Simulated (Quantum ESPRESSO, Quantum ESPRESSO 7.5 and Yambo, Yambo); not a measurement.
## A GW chain in Yambo: Mg2Si (Fm-3m)

How does a plane-wave GW calculation on Mg2Si (Fm-3m) run from the first input to the gap?

Main program and level: Quantum ESPRESSO 7.5 and Yambo 5.3.0; PBE and many-body steps on it, plane waves.

## 1. The structure

It takes space group Fm-3m (No. 225, cubic). The conventional cell has a = 6.350 Å, b = 6.350 Å, c = 6.350 Å, α = 90.00°, β = 90.00°, γ = 90.00°. Nearest to Mg lie 4 Si at 2.75 Å. Nearest to Si lie 8 Mg at 2.75 Å. Farther neighbours are not listed.

The cell and positions come from the Crystallography Open Database and are kept as given unless a step says otherwise.

## 2. Ground state

This step: Quantum ESPRESSO 7.5; DFT, PBE, plane waves, norm-conserving pseudopotentials.

The ground-state density comes first.

pw.in

```
&control
  calculation = 'scf'
  prefix = 'x'
  outdir = 'o'
  pseudo_dir = 'pseudo'
/
&system
  ibrav = 0
  nat = 3
  ntyp = 2
  ecutwfc = 76.0
  nbnd = 17
  force_symmorphic = .true.
/
&electrons
  conv_thr = 1e-10
  electron_maxstep = 80
  mixing_beta = 0.5
/
ATOMIC_SPECIES
  Mg 24.305 Mg.upf
  Si 28.085 Si.upf
CELL_PARAMETERS angstrom
  -0.0000000000 3.1750000000 3.1750000000
  3.1750000000 -0.0000000000 3.1750000000
  3.1750000000 3.1750000000 -0.0000000000
ATOMIC_POSITIONS crystal
  Mg 0.2500000000 0.2500000000 0.2500000000
  Mg 0.7500000000 0.7500000000 0.7500000000
  Si 0.0000000000 0.0000000000 0.0000000000
K_POINTS automatic
  6 6 6 0 0 0
```

Run with:

```
$ OMP_NUM_THREADS=1 mpirun -n 4 pw.x -nk 4 -in pw.in > pw.out
```

Log:

```text
Program PWSCF v.7.5 starts

     This program is part of the open-source Quantum ESPRESSO suite
     for quantum simulation of materials; please cite
         "P. Giannozzi et al., J. Phys.:Condens. Matter 21 395502 (2009);
         "P. Giannozzi et al., J. Phys.:Condens. Matter 29 465901 (2017);
         "P. Giannozzi et al., J. Chem. Phys. 152 154105 (2020);
     in publications or presentations arising from this work. More details at
     Message from routine setup:
     using ibrav=0 with symmetry is DISCOURAGED, use correct ibrav instead

     G-vector sticks info

     bravais-lattice index     =            0
     lattice parameter (alat)  =       8.4851  a.u.
     unit-cell volume          =     431.9742 (a.u.)^3
     number of atoms/cell      =            3
     number of atomic types    =            2
     number of electrons       =        24.00
     number of Kohn-Sham states=           17
     kinetic-energy cutoff     =      76.0000  Ry
     charge density cutoff     =     304.0000  Ry
     scf convergence threshold =      1.0E-10
     mixing beta               =       0.5000
     number of iterations used =            8  plain     mixing
     Exchange-correlation= PBE
                           (   1   4   3   4   0   0   0)

     celldm(1)=   8.485112  celldm(2)=   0.000000  celldm(3)=   0.000000
     celldm(4)=   0.000000  celldm(5)=   0.000000  celldm(6)=   0.000000

     crystal axes: (cart. coord. in units of alat)
               a(1) = (  -0.000000   0.707107   0.707107 )
               a(2) = (   0.707107  -0.000000   0.707107 )
               a(3) = (   0.707107   0.707107  -0.000000 )

     reciprocal axes: (cart. coord. in units 2 pi/alat)
               b(1) = ( -0.707107  0.707107  0.707107 )
               b(2) = (  0.707107 -0.707107  0.707107 )
               b(3) = (  0.707107  0.707107 -0.707107 )
     Pseudo is Norm-conserving, Zval = 10.0
     Generated using ONCVPSP code by D. R. Hamann
     Using radial grid of 1510 points,  4 beta functions with:
     Pseudo is Norm-conserving + core correction, Zval =  4.0
     Generated using ONCVPSP code by D. R. Hamann
     Using radial grid of 1510 points,  6 beta functions with:
     Mg               10.00    24.30500     Mg( 1.00)
     Si                4.00    28.08500     Si( 1.00)

     48 Sym. Ops., with inversion, found

   Cartesian axes

     site n.     atom                  positions (alat units)
         1        Mg     tau(   1) = (   0.3535534   0.3535534   0.3535534  )
         2        Mg     tau(   2) = (   1.0606602   1.0606602   1.0606602  )
         3        Si     tau(   3) = (   0.0000000   0.0000000   0.0000000  )

     number of k points=    16
                       cart. coord. in units 2pi/alat
        k(    1) = (   0.0000000   0.0000000   0.0000000), wk =   0.0092593
        k(    2) = (   0.1178511   0.1178511  -0.1178511), wk =   0.0740741
        k(    3) = (   0.2357023   0.2357023  -0.2357023), wk =   0.0740741
        k(    4) = (  -0.3535534  -0.3535534   0.3535534), wk =   0.0370370
        k(    5) = (   0.2357023   0.0000000  -0.0000000), wk =   0.0555556
        k(    6) = (   0.3535534   0.1178511  -0.1178511), wk =   0.2222222
        k(    7) = (  -0.2357023  -0.4714045   0.4714045), wk =   0.2222222
        k(    8) = (  -0.1178511  -0.3535534   0.3535534), wk =   0.2222222
        k(    9) = (   0.0000000  -0.2357023   0.2357023), wk =   0.1111111
        k(   10) = (   0.4714045   0.0000000  -0.0000000), wk =   0.0555556
     [... 4 further rows ...]
        k(   15) = (  -0.1178511  -0.3535534   0.5892557), wk =   0.2222222
        k(   16) = (  -0.7071068   0.2357023   0.0000000), wk =   0.1111111

     Dense  grid:    38781 G-vectors     FFT dimensions: (  48,  48,  48)

     Initial potential from superposition of free atoms

     starting charge      23.9978, renormalised to      24.0000
     Starting wfcs are   14 randomized atomic wfcs +    3 random wfcs

     per-process dynamical memory:    32.4 Mb

     Self-consistent Calculation

     iteration #  1     ecut=    76.00 Ry     beta= 0.50

     Threshold (ethr) on eigenvalues was too large:
     Diagonalizing with lowered threshold

     total energy              =    -246.05481017 Ry
     estimated scf accuracy    <       0.13670340 Ry

     iteration #  2     ecut=    76.00 Ry     beta= 0.50

     total energy              =    -246.07966411 Ry
     estimated scf accuracy    <       0.00524574 Ry

     iteration #  3     ecut=    76.00 Ry     beta= 0.50

     total energy              =    -246.07978566 Ry
     estimated scf accuracy    <       0.00130017 Ry

     iteration #  4     ecut=    76.00 Ry     beta= 0.50

     total energy              =    -246.07981387 Ry
     estimated scf accuracy    <       0.00001825 Ry

     iteration #  5     ecut=    76.00 Ry     beta= 0.50

     total energy              =    -246.07981792 Ry
     estimated scf accuracy    <       0.00000042 Ry

     iteration #  6     ecut=    76.00 Ry     beta= 0.50

     total energy              =    -246.07981798 Ry
     estimated scf accuracy    <       0.00000012 Ry

     iteration #  7     ecut=    76.00 Ry     beta= 0.50

     total energy              =    -246.07981801 Ry
     estimated scf accuracy    <          4.7E-09 Ry

     iteration #  8     ecut=    76.00 Ry     beta= 0.50

     total energy              =    -246.07981801 Ry
     estimated scf accuracy    <          3.1E-10 Ry

     iteration #  9     ecut=    76.00 Ry     beta= 0.50

     total energy              =    -246.07981801 Ry
     estimated scf accuracy    <          2.1E-10 Ry

     iteration # 10     ecut=    76.00 Ry     beta= 0.50

     End of self-consistent calculation

          k = 0.0000 0.0000 0.0000 (  4909 PWs)   bands (ev):

   -70.1138 -70.1107 -36.8900 -36.8900 -36.8900 -36.8756 -36.8756 -36.8756
    -3.2564   5.8639   5.8639   5.8639   7.7251   8.4277   8.4277   8.4277
    12.3402

          k = 0.1179 0.1179-0.1179 (  4834 PWs)   bands (ev):

   -70.1136 -70.1109 -36.8890 -36.8888 -36.8888 -36.8765 -36.8764 -36.8764
    -3.0084   4.1571   5.6161   5.6161   7.7811   8.8332   8.8332   9.6747
    10.7714

          k = 0.2357 0.2357-0.2357 (  4813 PWs)   bands (ev):

   -70.1130 -70.1115 -36.8865 -36.8863 -36.8863 -36.8789 -36.8789 -36.8789
    -2.3475   2.1103   5.2837   5.2837   7.2990   8.6822   8.6822  11.0727
    11.6509

          k =-0.3536-0.3536 0.3536 (  4850 PWs)   bands (ev):

     [... further k-points ...]

     highest occupied, lowest unoccupied level (ev):     5.8639    6.0666

!    total energy              =    -246.07981801 Ry
     estimated scf accuracy    <          4.1E-12 Ry

     The total energy is the sum of the following terms:
     one-electron contribution =    -192.31397285 Ry
     hartree contribution      =      92.43670466 Ry
     xc contribution           =     -34.81811872 Ry
     ewald contribution        =    -111.38443110 Ry

     convergence has been achieved in  10 iterations

     XML data file, charge density, pseudopotentials, collected wavefunctions

=------------------------------------------------------------------------------=
   JOB DONE.
=------------------------------------------------------------------------------=
```

Wall time 7.1 s (4 MPI ranks of Arm Neoverse V1, shared host); peak memory 0.29 GiB; 28 s of CPU time.

This step gave:

```
total energy               : -3348.0865 eV
gap                        : 0.2028 eV
k of the valence top       : 0, 0, 0
k of the conduction bottom : 0, -0.5, -0.5
least direct gap           : 1.861 eV
```

The gap is indirect, with the least direct gap 1.66 eV higher.

## 3. Bands along the symmetry lines

Levels along a band path, at the cheap level, show where the edges lie and whether the meshes to come will hold them.

pw.in

```
&control
  calculation = 'bands'
  prefix = 'x'
  outdir = 'o'
  pseudo_dir = 'pseudo'
/
&system
  ibrav = 0
  nat = 3
  ntyp = 2
  ecutwfc = 76.0
  nbnd = 18
  force_symmorphic = .true.
/
&electrons
  conv_thr = 1e-9
  electron_maxstep = 80
  diago_full_acc = .true.
  diago_thr_init = 5e-6
/
ATOMIC_SPECIES
  Mg 24.305 Mg.upf
  Si 28.085 Si.upf
CELL_PARAMETERS angstrom
  -0.0000000000 3.1750000000 3.1750000000
  3.1750000000 -0.0000000000 3.1750000000
  3.1750000000 3.1750000000 -0.0000000000
ATOMIC_POSITIONS crystal
  Mg 0.2500000000 0.2500000000 0.2500000000
  Mg 0.7500000000 0.7500000000 0.7500000000
  Si 0.0000000000 0.0000000000 0.0000000000
K_POINTS crystal
  50
  0.00000000 0.00000000 0.00000000 1
  0.06250000 0.00000000 0.06250000 1
  0.12500000 0.00000000 0.12500000 1
  0.18750000 0.00000000 0.18750000 1
  0.25000000 0.00000000 0.25000000 1
  0.31250000 0.00000000 0.31250000 1
  0.37500000 0.00000000 0.37500000 1
  0.43750000 0.00000000 0.43750000 1
  0.50000000 0.00000000 0.50000000 1
  0.51562500 0.03125000 0.51562500 1
  0.53125000 0.06250000 0.53125000 1
  0.54687500 0.09375000 0.54687500 1
  0.56250000 0.12500000 0.56250000 1
  0.57812500 0.15625000 0.57812500 1
  0.59375000 0.18750000 0.59375000 1
  0.60937500 0.21875000 0.60937500 1
  0.62500000 0.25000000 0.62500000 1
  0.37500000 0.37500000 0.75000000 1
  0.32812500 0.32812500 0.65625000 1
  0.28125000 0.28125000 0.56250000 1
  0.23437500 0.23437500 0.46875000 1
  0.18750000 0.18750000 0.37500000 1
  0.14062500 0.14062500 0.28125000 1
  0.09375000 0.09375000 0.18750000 1
  0.04687500 0.04687500 0.09375000 1
  0.00000000 0.00000000 0.00000000 1
  0.06250000 0.06250000 0.06250000 1
  0.12500000 0.12500000 0.12500000 1
  0.18750000 0.18750000 0.18750000 1
  0.25000000 0.25000000 0.25000000 1
  0.31250000 0.31250000 0.31250000 1
  0.37500000 0.37500000 0.37500000 1
  0.43750000 0.43750000 0.43750000 1
  0.50000000 0.50000000 0.50000000 1
  0.50000000 0.46875000 0.53125000 1
  0.50000000 0.43750000 0.56250000 1
  0.50000000 0.40625000 0.59375000 1
  0.50000000 0.37500000 0.62500000 1
  0.50000000 0.34375000 0.65625000 1
  0.50000000 0.31250000 0.68750000 1
  0.50000000 0.28125000 0.71875000 1
  0.50000000 0.25000000 0.75000000 1
  0.50000000 0.21875000 0.71875000 1
  0.50000000 0.18750000 0.68750000 1
  0.50000000 0.15625000 0.65625000 1
  0.50000000 0.12500000 0.62500000 1
  0.50000000 0.09375000 0.59375000 1
  0.50000000 0.06250000 0.56250000 1
  0.50000000 0.03125000 0.53125000 1
  0.50000000 0.00000000 0.50000000 1
```

Log:

```text
[banner, memory and clock lines left out]
Program PWSCF v.7.5 starts

     Atomic positions and unit cell read from directory:
     o/x.save/

     Message from routine setup:
     using ibrav=0 with symmetry is DISCOURAGED, use correct ibrav instead

     G-vector sticks info

     bravais-lattice index     =            0
     lattice parameter (alat)  =       8.4851  a.u.
     unit-cell volume          =     431.9742 (a.u.)^3
     number of atoms/cell      =            3
     number of atomic types    =            2
     number of electrons       =        24.00
     number of Kohn-Sham states=           18
     kinetic-energy cutoff     =      76.0000  Ry
     charge density cutoff     =     304.0000  Ry
     Exchange-correlation= PBE
                           (   1   4   3   4   0   0   0)

     celldm(1)=   8.485112  celldm(2)=   0.000000  celldm(3)=   0.000000
     celldm(4)=   0.000000  celldm(5)=   0.000000  celldm(6)=   0.000000

     crystal axes: (cart. coord. in units of alat)
               a(1) = (  -0.000000   0.707107   0.707107 )
               a(2) = (   0.707107  -0.000000   0.707107 )
               a(3) = (   0.707107   0.707107  -0.000000 )

     reciprocal axes: (cart. coord. in units 2 pi/alat)
               b(1) = ( -0.707107  0.707107  0.707107 )
               b(2) = (  0.707107 -0.707107  0.707107 )
               b(3) = (  0.707107  0.707107 -0.707107 )
     Pseudo is Norm-conserving, Zval = 10.0
     Generated using ONCVPSP code by D. R. Hamann
     Using radial grid of 1510 points,  4 beta functions with:
     Pseudo is Norm-conserving + core correction, Zval =  4.0
     Generated using ONCVPSP code by D. R. Hamann
     Using radial grid of 1510 points,  6 beta functions with:
     Mg               10.00    24.30500     Mg( 1.00)
     Si                4.00    28.08500     Si( 1.00)

     48 Sym. Ops., with inversion, found

   Cartesian axes

     site n.     atom                  positions (alat units)
         1        Mg     tau(   1) = (   0.3535534   0.3535534   0.3535534  )
         2        Mg     tau(   2) = (   1.0606602   1.0606602   1.0606602  )
         3        Si     tau(   3) = (   0.0000000   0.0000000   0.0000000  )

     number of k points=    50
                       cart. coord. in units 2pi/alat
        k(    1) = (   0.0000000   0.0000000   0.0000000), wk =   0.0400000
        k(    2) = (   0.0000000   0.0883883   0.0000000), wk =   0.0400000
        k(    3) = (   0.0000000   0.1767767   0.0000000), wk =   0.0400000
[...]
[... 38 further rows ...]
        k(   49) = (   0.0441942   0.7071068   0.0000000), wk =   0.0400000
        k(   50) = (   0.0000000   0.7071068   0.0000000), wk =   0.0400000

     Dense  grid:    38781 G-vectors     FFT dimensions: (  48,  48,  48)

     The potential is recalculated from file :
     o/x.save/charge-density

     Starting wfcs are   14 randomized atomic wfcs +    4 random wfcs

     Band Structure Calculation

     End of band structure calculation

          k = 0.0000 0.0000 0.0000 (  4909 PWs)   bands (ev):

   -70.1138 -70.1107 -36.8900 -36.8900 -36.8900 -36.8756 -36.8756 -36.8756
    -3.2564   5.8639   5.8639   5.8639   7.7251   8.4277   8.4277   8.4277
    11.5363  11.5363

          k = 0.0000 0.0884 0.0000 (  4865 PWs)   bands (ev):

   -70.1138 -70.1108 -36.8900 -36.8900 -36.8890 -36.8761 -36.8755 -36.8755
[...]
10.9482  11.5931

          k = 0.0000 0.1768 0.0000 (  4841 PWs)   bands (ev):

[...]
10.1448  11.7634

          k =-0.0000 0.2652 0.0000 (  4837 PWs)   bands (ev):

[...]
k = 0.0000 0.4419-0.0000 (  4829 PWs)   bands (ev):

[...]
k =-0.0000 0.5303 0.0000 (  4840 PWs)   bands (ev):

[...]
k = 0.0000 0.6187-0.0000 (  4828 PWs)   bands (ev):

[...]
k = 0.4640 0.4640-0.0000 (  4826 PWs)   bands (ev):

[...]
k = 0.3315 0.3315-0.0000 (  4828 PWs)   bands (ev):

[...]
k = 0.3094 0.7071-0.0000 (  4838 PWs)   bands (ev):

[...]
k = 0.2210 0.7071-0.0000 (  4836 PWs)   bands (ev):

[...]
k = 0.1768 0.7071-0.0000 (  4840 PWs)   bands (ev):

[...]
k = 0.0442 0.7071 0.0000 (  4834 PWs)   bands (ev):

[...]
13.8208  14.2761

          k = 0.0000 0.7071 0.0000 (  4824 PWs)   bands (ev):

   -70.1128 -70.1118 -36.8937 -36.8915 -36.8915 -36.8738 -36.8738 -36.8723
    -1.2661   1.4251   3.9164   3.9164   6.0666   6.2711  13.8012  13.8012
    14.2737  14.2737

     XML data file, pseudopotentials, collected wavefunctions
```

The job ended after 6.5 s (4 MPI ranks; peak memory 0.24 GiB).

This step gave:

```
gap                        : 0.2027 eV
k of the valence top       : 0, 0, 0
k of the conduction bottom : 0.5, 0, 0.5
least direct gap           : 1.861 eV
```

The gap is 0.203 eV, as in the run before at this level.

The electronic bands at the labelled points (eV, zero at the top of the highest filled band):

```csv
point,band 9,band 10,band 11,band 12,band 13,band 14,band 15,band 16
Γ,-9.12,0.00,0.00,0.00,1.86,2.56,2.56,2.56
halfway,-8.39,-2.42,-1.26,-1.26,1.22,1.79,4.80,4.80
X,-7.13,-4.44,-1.95,-1.95,0.20,0.41,7.94,7.94
halfway,-7.12,-4.33,-2.60,-1.87,0.39,1.26,7.04,7.29
U,-7.15,-4.01,-3.44,-1.63,0.70,2.98,5.86,6.08
jump to K,-7.15,-4.01,-3.44,-1.63,0.70,2.98,5.86,6.08
halfway,-8.32,-2.90,-1.97,-0.39,2.37,3.38,3.46,3.79
Γ,-9.12,0.00,0.00,0.00,1.86,2.56,2.56,2.56
halfway,-8.58,-2.79,-0.43,-0.43,1.65,3.02,3.02,4.82
L,-7.69,-4.76,-0.70,-0.70,1.25,2.55,2.55,5.01
halfway,-7.43,-4.38,-2.49,-1.47,2.16,2.40,4.51,5.07
W,-7.08,-3.60,-3.60,-2.66,2.67,3.57,3.57,3.90
halfway,-7.11,-4.23,-2.66,-2.37,1.17,1.50,5.87,6.01
X,-7.13,-4.44,-1.95,-1.95,0.20,0.41,7.94,7.94
```

The electronic bands as a text plot (rows in eV, shown from -8.0 to 3.9 only):

```
    3.7 |                     +++++++                +   ++
    3.2 |  ++             +     +++      ++++       +   ++ +
    2.7 |+++++           +       ++++++++++  +++++++   + ++++
    2.2 | +++                 +++  +++  +++         +++++   +
    1.7 |+   +++        +   ++        ++   ++++   +++        +
    1.2 |     ++++     +   +                   +++           ++
    0.7 |       +++++ +  ++                                   +++
    0.2 |*         ++++++            ****                       +
   -0.3 | ***                   ******  *****
   -0.8 |  ***              ****   **        ********
   -1.3 |     **           *     ****    **         ***
   -1.8 |    *  ***********     *          *         * *        *
   -2.3 |     **      *          **                   * **   ***
   -2.8 |              **     ***           *          *  ****
   -3.3 |       **       ** ****                        ** **
   -3.8 |         *       ****               **         *****
   -4.3 |          *******                     *      **     ****
   -4.8 |                                       ******
   -5.3 |
   -5.8 |
   -6.3 |
   -6.8 |
   -7.3 |          *********                          ***********
   -7.8 |         *         ****                ******
         Γ           X  U|K            Γ         L        W     X
```

(Part 1 of 3 ends here.)

[Paths, hosts, dates, memory and timing lines, banners, echoed tables and standing remarks are left out of the program output.]

[Logs are printed without paths, hosts, clocks, repeated set-up lines and the standing remarks that a program may print on its own settings, such as how far it seeks lower states.]

[Runs of the session that timed out or met a known fault of the program may be left out.]

[Hosts, paths, dates, database ids (printed as entryN), source tags and the programs' standing remarks are cut or masked in the printed files.]
